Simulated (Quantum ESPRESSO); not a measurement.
## Bands by layer and vacuum level of monolayer Sc2CCl2

How far below the vacuum do the levels of monolayer Sc2CCl2 lie, and where along the normal do they sit?

Calculated with Quantum ESPRESSO 7.5; DFT, PBEsol, plane waves, ultrasoft GBRV pseudopotentials, scalar-relativistic.

**1. Set-up**

The structure is trigonal, space group P-3m1 (No. 164). Conventional cell: a = 3.444 Å, b = 3.444 Å, c = 10.071 Å, α = 90.00°, β = 90.00°, γ = 120.00°. Sc has 3 C at 2.34 Å and 3 Cl at 2.59 Å nearest. Nearest to Cl lie 3 Sc at 2.59 Å. C has 6 Sc at 2.34 Å nearest. Farther neighbours and most contacts between anions are not listed.

As a file:

```cif
data_structure
_symmetry_space_group_name_H-M 'P 1'
_symmetry_Int_Tables_number 1
_cell_length_a 3.4439
_cell_length_b 3.4439
_cell_length_c 10.0712
_cell_angle_alpha 90.000
_cell_angle_beta 90.000
_cell_angle_gamma 120.000
_cell_volume 103.45
loop_
_atom_site_label
_atom_site_type_symbol
_atom_site_fract_x
_atom_site_fract_y
_atom_site_fract_z
_atom_site_occupancy
Sc1 Sc 0.33333 0.66667 0.37786 1
Sc2 Sc 0.66667 0.33333 0.62214 1
Cl3 Cl 0.33333 0.66667 0.78750 1
Cl4 Cl 0.66667 0.33333 0.21250 1
C5 C 0.00000 0.00000 0.50000 1
```

**2. The crystal that the slab is cut from**

The crystal itself, as given and without relaxation, is the reference for what the surface changes.

Input file scf.in:

```
&control
  calculation = 'scf'
  prefix = 'pes'
  outdir = './tmp'
  pseudo_dir = './pp'
  tprnfor = .true.
  tstress = .true.
/
&system
  ibrav = 0
  nat = 5
  ntyp = 3
  ecutwfc = 40.0
  ecutrho = 200.0
  occupations = 'smearing'
  nbnd = 24
  smearing = 'fd'
  degauss = 0.00147
/
&electrons
  conv_thr = 3e-08
  mixing_beta = 0.5
  electron_maxstep = 120
/
ATOMIC_SPECIES
Sc 44.9559 sc_pbesol_v1.uspp.F.UPF
Cl 35.4500 cl_pbesol_v1.4.uspp.F.UPF
C 12.0110 c_pbesol_v1.2.uspp.F.UPF
CELL_PARAMETERS angstrom
 3.443929292 0.000000000 0.000000000
 -1.721964646 2.982530256 0.000000000
 0.000000000 0.000000000 10.071215890
ATOMIC_POSITIONS crystal
Sc 0.333333333 0.666666667 0.377857970
Sc 0.666666667 0.333333333 0.622142030
Cl 0.333333333 0.666666667 0.787504440
Cl 0.666666667 0.333333333 0.212495560
C 0.000000000 0.000000000 0.500000000
K_POINTS automatic
12 12 4 0 0 0
```

The run is started by

```
OMP_NUM_THREADS=1 mpirun -n 4 pw.x -nk 4 -in scf.in > scf.out
```

Log:

```text
Program PWSCF v.7.5 starts

     This program is part of the open-source Quantum ESPRESSO suite
     for quantum simulation of materials; please cite
         "P. Giannozzi et al., J. Phys.:Condens. Matter 21 395502 (2009);
         "P. Giannozzi et al., J. Phys.:Condens. Matter 29 465901 (2017);
         "P. Giannozzi et al., J. Chem. Phys. 152 154105 (2020);
          URL
     in publications or presentations arising from this work. More details at

     Parallel version (MPI & OpenMP), running on       4 processor cores
     Number of MPI processes:                 4
     Threads/MPI process:                     1

     MPI processes distributed on     1 nodes
     276155 MiB available memory on the printing compute node when the environment starts

     Current dimensions of program PWSCF are:
     Max number of different atomic species (ntypx) = 10
     Max number of k-points (npk) =  40000
     Max angular momentum in pseudopotentials (lmaxx) =  4
     Message from routine setup:
     using ibrav=0 with symmetry is DISCOURAGED, use correct ibrav instead

     K-points division:     npool     =       4
     Subspace diagonalization in iterative solution of the eigenvalue problem:
     a serial algorithm will be used

     G-vector sticks info
     --------------------
     sticks:   dense  smooth     PW     G-vecs:    dense   smooth      PW
     Sum         583     463    151                33343    23855    4057

     Using Slab Decomposition

     bravais-lattice index     =            0
     lattice parameter (alat)  =       6.5081  a.u.
     unit-cell volume          =     698.0999 (a.u.)^3
     number of atoms/cell      =            5
     number of atomic types    =            3
     number of electrons       =        40.00
     number of Kohn-Sham states=           24
     kinetic-energy cutoff     =      40.0000  Ry
     charge density cutoff     =     200.0000  Ry
     scf convergence threshold =      3.0E-08
     mixing beta               =       0.5000
     number of iterations used =            8  plain     mixing
     Exchange-correlation= SLA  PW   PSX  PSC
                           (   1   4  10   8   0   0   0)

     celldm(1)=   6.508083  celldm(2)=   0.000000  celldm(3)=   0.000000
     celldm(4)=   0.000000  celldm(5)=   0.000000  celldm(6)=   0.000000

     crystal axes: (cart. coord. in units of alat)
               a(1) = (   1.000000   0.000000   0.000000 )
               a(2) = (  -0.500000   0.866025   0.000000 )
               a(3) = (   0.000000   0.000000   2.924339 )

     reciprocal axes: (cart. coord. in units 2 pi/alat)
               b(1) = (  1.000000  0.577350 -0.000000 )
               b(2) = (  0.000000  1.154701  0.000000 )
               b(3) = (  0.000000 -0.000000  0.341958 )

     PseudoPot. # 1 for Sc read from file:
     ./pp/sc_pbesol_v1.uspp.F.UPF
     Pseudo is Ultrasoft + core correction, Zval = 11.0
     Generated by new atomic code, or converted to UPF format
     Using radial grid of  849 points,  6 beta functions with:
                l(1) =   0
                l(2) =   0
                l(3) =   1
                l(4) =   1
                l(5) =   2
                l(6) =   2
     Q(r) pseudized with  6 coefficients,  rinner =    1.200   1.200   1.200
                                                       1.200   1.200

     PseudoPot. # 2 for Cl read from file:
     ./pp/cl_pbesol_v1.4.uspp.F.UPF
     Pseudo is Ultrasoft + core correction, Zval =  7.0
     Generated by new atomic code, or converted to UPF format
     Using radial grid of  909 points,  6 beta functions with:
                l(1) =   0
                l(2) =   0
                l(3) =   1
                l(4) =   1
                l(5) =   2
                l(6) =   2
     Q(r) pseudized with  8 coefficients,  rinner =    1.300   1.300   1.300
                                                       1.300   1.300

     PseudoPot. # 3 for C  read from file:
     ./pp/c_pbesol_v1.2.uspp.F.UPF
     Pseudo is Ultrasoft + core correction, Zval =  4.0
     Generated by new atomic code, or converted to UPF format
     Using radial grid of  721 points,  4 beta functions with:
                l(1) =   0
                l(2) =   0
                l(3) =   1
                l(4) =   1
     Q(r) pseudized with  8 coefficients,  rinner =    1.100   1.100   1.100

     atomic species   valence    mass     pseudopotential
     Sc               11.00    44.95590     Sc( 1.00)
     Cl                7.00    35.45000     Cl( 1.00)
     C                 4.00    12.01100     C ( 1.00)

     12 Sym. Ops., with inversion, found

   Cartesian axes

     site n.     atom                  positions (alat units)
         1        Sc     tau(   1) = (  -0.0000000   0.5773503   1.1049847  )
         2        Sc     tau(   2) = (   0.5000000   0.2886751   1.8193540  )
         3        Cl     tau(   3) = (  -0.0000000   0.5773503   2.3029298  )
         4        Cl     tau(   4) = (   0.5000000   0.2886751   0.6214090  )
         5        C      tau(   5) = (   0.0000000   0.0000000   1.4621694  )

     number of k points=    69  Fermi-Dirac smearing, width (Ry)=  0.0015
                       cart. coord. in units 2pi/alat
        k(    1) = (   0.0000000   0.0000000   0.0000000), wk =   0.0034722
        k(    2) = (   0.0000000   0.0000000   0.0854894), wk =   0.0069444
        k(    3) = (   0.0000000   0.0000000  -0.1709788), wk =   0.0034722
        k(    4) = (   0.0000000   0.0962250   0.0000000), wk =   0.0208333
        k(    5) = (   0.0000000   0.0962250   0.0854894), wk =   0.0208333
        k(    6) = (   0.0000000   0.0962250  -0.1709788), wk =   0.0208333
        k(    7) = (   0.0000000   0.1924501   0.0000000), wk =   0.0208333
        k(    8) = (   0.0000000   0.1924501   0.0854894), wk =   0.0208333
        k(    9) = (   0.0000000   0.1924501  -0.1709788), wk =   0.0208333
        k(   10) = (   0.0000000   0.2886751   0.0000000), wk =   0.0208333
        k(   11) = (   0.0000000   0.2886751   0.0854894), wk =   0.0208333
        k(   12) = (   0.0000000   0.2886751  -0.1709788), wk =   0.0208333
        k(   13) = (   0.0000000   0.3849002   0.0000000), wk =   0.0208333
        k(   14) = (   0.0000000   0.3849002   0.0854894), wk =   0.0208333
        k(   15) = (   0.0000000   0.3849002  -0.1709788), wk =   0.0208333
        k(   16) = (   0.0000000   0.4811252   0.0000000), wk =   0.0208333
[...]
k(   62) = (   0.0000000   0.4811252  -0.0854894), wk =   0.0208333
        k(   63) = (  -0.0833333   0.2405626  -0.0854894), wk =   0.0416667
[...]
3.3654   4.6703   5.6399   5.6399   8.0784   8.0784   8.3895   9.5891

          k = 0.0000 0.0962 0.0000 (  3011 PWs)   bands (ev):

   -42.5453 -42.5003 -21.4408 -21.2104 -21.1793 -21.1607 -21.1445 -21.1320
    -9.7825  -9.7404  -3.0464   1.2244   1.8282   3.0733   3.1088   3.1704
     3.3211   4.8508   5.4008   5.5825   7.9535   8.1930   8.4117   9.4358

          k = 0.0000 0.0962 0.0855 (  3014 PWs)   bands (ev):

   -42.5453 -42.5003 -21.4409 -21.2104 -21.1793 -21.1607 -21.1444 -21.1320
    -9.7771  -9.7458  -3.0444   1.1435   1.9427   3.0722   3.1071   3.1688
     3.3229   4.7883   5.4054   5.5820   7.9531   8.1926   8.4319   9.4272

          k = 0.0000 0.0962-0.1710 (  3018 PWs)   bands (ev):

   -42.5453 -42.5003 -21.4409 -21.2105 -21.1793 -21.1607 -21.1445 -21.1320
[...]
k = 0.0000 0.1925 0.0000 (  2999 PWs)   bands (ev):

[...]
k = 0.0000 0.1925 0.0855 (  2995 PWs)   bands (ev):

[...]
k = 0.0000 0.1925-0.1710 (  3002 PWs)   bands (ev):

[...]
k = 0.0000 0.2887 0.0000 (  2993 PWs)   bands (ev):

[...]
k = 0.0000 0.2887 0.0855 (  2989 PWs)   bands (ev):

[...]
k = 0.0000 0.2887-0.1710 (  2980 PWs)   bands (ev):

[...]
k = 0.0000 0.3849 0.0000 (  2984 PWs)   bands (ev):

[...]
k = 0.0000 0.3849 0.0855 (  2979 PWs)   bands (ev):

[...]
k = 0.0000 0.3849-0.1710 (  2978 PWs)   bands (ev):

[...]
k = 0.0000 0.4811 0.0000 (  2966 PWs)   bands (ev):

[...]
k = 0.0000 0.4811 0.0855 (  2965 PWs)   bands (ev):

[...]
k = 0.0000 0.4811-0.1710 (  2978 PWs)   bands (ev):

[...]
k = 0.0000-0.5774 0.0000 (  2966 PWs)   bands (ev):

[...]
k = 0.0000-0.5774 0.0855 (  2952 PWs)   bands (ev):

[...]
k = 0.0000-0.5774-0.1710 (  2976 PWs)   bands (ev):

[...]
k = 0.0833 0.1443 0.0000 (  3005 PWs)   bands (ev):

[...]
k = 0.0833 0.1443 0.0855 (  3000 PWs)   bands (ev):

[...]
k = 0.0833 0.1443-0.1710 (  3002 PWs)   bands (ev):

[...]
k = 0.0833 0.2406 0.0000 (  2997 PWs)   bands (ev):

[...]
k = 0.0833 0.2406 0.0855 (  2993 PWs)   bands (ev):

[...]
k = 0.0833 0.2406-0.1710 (  3000 PWs)   bands (ev):

[...]
k = 0.0833 0.3368-0.1710 (  2986 PWs)   bands (ev):

[...]
k = 0.0833 0.4330-0.1710 (  2980 PWs)   bands (ev):

[...]
k = 0.0833 0.5292-0.1710 (  2966 PWs)   bands (ev):

[...]
k = 0.1667 0.2887-0.1710 (  3002 PWs)   bands (ev):

[...]
k = 0.1667 0.3849-0.1710 (  2990 PWs)   bands (ev):

[...]
k = 0.1667 0.4811-0.1710 (  2962 PWs)   bands (ev):

[...]
k = 0.1667 0.5774 0.0000 (  2982 PWs)   bands (ev):

[...]
k = 0.1667 0.5774 0.0855 (  2971 PWs)   bands (ev):

[...]
k = 0.1667 0.5774-0.1710 (  2970 PWs)   bands (ev):

[...]
k = 0.2500 0.4330 0.0000 (  2977 PWs)   bands (ev):

[...]
k = 0.2500 0.4330 0.0855 (  2982 PWs)   bands (ev):

[...]
k = 0.2500 0.4330-0.1710 (  2984 PWs)   bands (ev):

[...]
k = 0.2500 0.5292 0.0000 (  2979 PWs)   bands (ev):

[...]
k = 0.2500 0.5292 0.0855 (  2977 PWs)   bands (ev):

[...]
k = 0.2500 0.5292-0.1710 (  2970 PWs)   bands (ev):

[...]
k = 0.3333 0.5774 0.0000 (  2982 PWs)   bands (ev):

[...]
k = 0.3333 0.5774 0.0855 (  2967 PWs)   bands (ev):

[...]
k = 0.3333 0.5774-0.1710 (  2958 PWs)   bands (ev):

[...]
k = 0.0000 0.0962-0.0855 (  3014 PWs)   bands (ev):

[...]
k = 0.0000 0.1925-0.0855 (  2995 PWs)   bands (ev):

[...]
k = 0.0000 0.2887-0.0855 (  2989 PWs)   bands (ev):

[...]
k = 0.0000 0.3849-0.0855 (  2979 PWs)   bands (ev):

[...]
k = 0.0000 0.4811-0.0855 (  2965 PWs)   bands (ev):

[...]
k =-0.0833 0.2406-0.0855 (  2993 PWs)   bands (ev):

[...]
k =-0.0833 0.3368-0.0855 (  2990 PWs)   bands (ev):

[...]
k =-0.0833 0.4330-0.0855 (  2976 PWs)   bands (ev):

[...]
k =-0.0833 0.5292-0.0855 (  2963 PWs)   bands (ev):

[...]
k =-0.1667 0.3849-0.0855 (  2976 PWs)   bands (ev):

[...]
-9.3400  -9.3323  -2.3558   1.2723   1.3825   1.8910   1.9780   2.5454
     2.5570   4.1908   4.8839   4.9245   7.5980   8.3561   9.5093   9.8715

          k =-0.1667 0.4811-0.0855 (  2980 PWs)   bands (ev):

   -42.5086 -42.4932 -21.4209 -21.3882 -21.2941 -21.2350 -21.1912 -21.1678
    -9.2454  -9.2413  -2.1871   0.9688   1.0760   1.9900   2.1034   2.3407
     2.3724   3.9877   4.7678   4.9853   7.4426   8.8774   9.6108   9.9061

          k =-0.2500 0.5292-0.0855 (  2977 PWs)   bands (ev):

   -42.5028 -42.4948 -21.4048 -21.3817 -21.3335 -21.2394 -21.2025 -21.1775
    -9.1905  -9.1883  -2.0883   1.1031   1.1462   1.8547   1.8806   2.1172
     2.1842   3.9998   4.4135   5.0625   8.0718   8.7813   9.5035   9.7540

     the Fermi energy is     6.0639 ev

!    total energy              =    -266.95638186 Ry
     estimated scf accuracy    <          3.7E-09 Ry
     smearing contrib. (-TS)   =      -0.00000000 Ry
     internal energy E=F+TS    =    -266.95638186 Ry

     The total energy is F=E-TS. E is the sum of the following terms:
     one-electron contribution =    -233.33166740 Ry
     hartree contribution      =     127.64269212 Ry
     xc contribution           =     -48.76946816 Ry
     ewald contribution        =    -112.49793843 Ry

     convergence has been achieved in  13 iterations

     negative rho (up, down):  2.997E-02 0.000E+00

     Forces acting on atoms (cartesian axes, Ry/au):

     atom    1 type  1   force =     0.00000000    0.00000000    0.00142956
     atom    2 type  1   force =    -0.00000000   -0.00000000   -0.00142956
     atom    3 type  2   force =     0.00000000    0.00000000   -0.00856443
     atom    4 type  2   force =     0.00000000    0.00000000    0.00856443
     atom    5 type  3   force =    -0.00000000    0.00000000    0.00000000

     Total force =     0.012280     Total SCF correction =     0.000272

     Computing stress (Cartesian axis) and pressure

     negative rho (up, down):  2.997E-02 0.000E+00
          total   stress  (Ry/bohr**3)                   (kbar)     P=      -27.45
  -0.00020194   0.00000000   0.00000000          -29.71        0.00        0.00
   0.00000000  -0.00020194   0.00000000            0.00      -29.71        0.00
   0.00000000   0.00000000  -0.00015585            0.00        0.00      -22.93

     XML data file, charge density, pseudopotentials, collected wavefunctions

     Called by init_run:

     Called by electrons:

     Called by c_bands:

     Called by *egterg:

     Called by h_psi:
                                        0.00s GPU  (    1218 calls)

     General routines

     Parallel routines

=------------------------------------------------------------------------------=
   JOB DONE.
=------------------------------------------------------------------------------=
```

The job ended after 40 s (4 MPI ranks of Intel Xeon Platinum 8259CL at 2.50GHz (Skylake/Cascade Lake), shared host).

Numbers from this step:

```
free energy       : -3632.1266 eV
Fermi energy      : 6.064 eV
pressure          : -2.745 GPa
gap on the k-mesh : 0.8211 eV
```

At this level the gap is 0.82 eV on the k-mesh of the self-consistent run, which can miss the band edges.

(Continued in part 2 of 9.)

[Logs are printed without paths, hosts, clocks, repeated set-up lines and the standing remarks that a program may print on its own settings, such as how far it seeks lower states.]

[Hosts, paths, dates, database ids (printed as entryN), source tags and the programs' standing remarks are cut or masked in the printed files.]

[Maps of the electrostatic potential energy from the unnamed code leave out the sawtooth potential of an applied field or a dipole correction, so their vacuum need not be flat; work functions include it.]
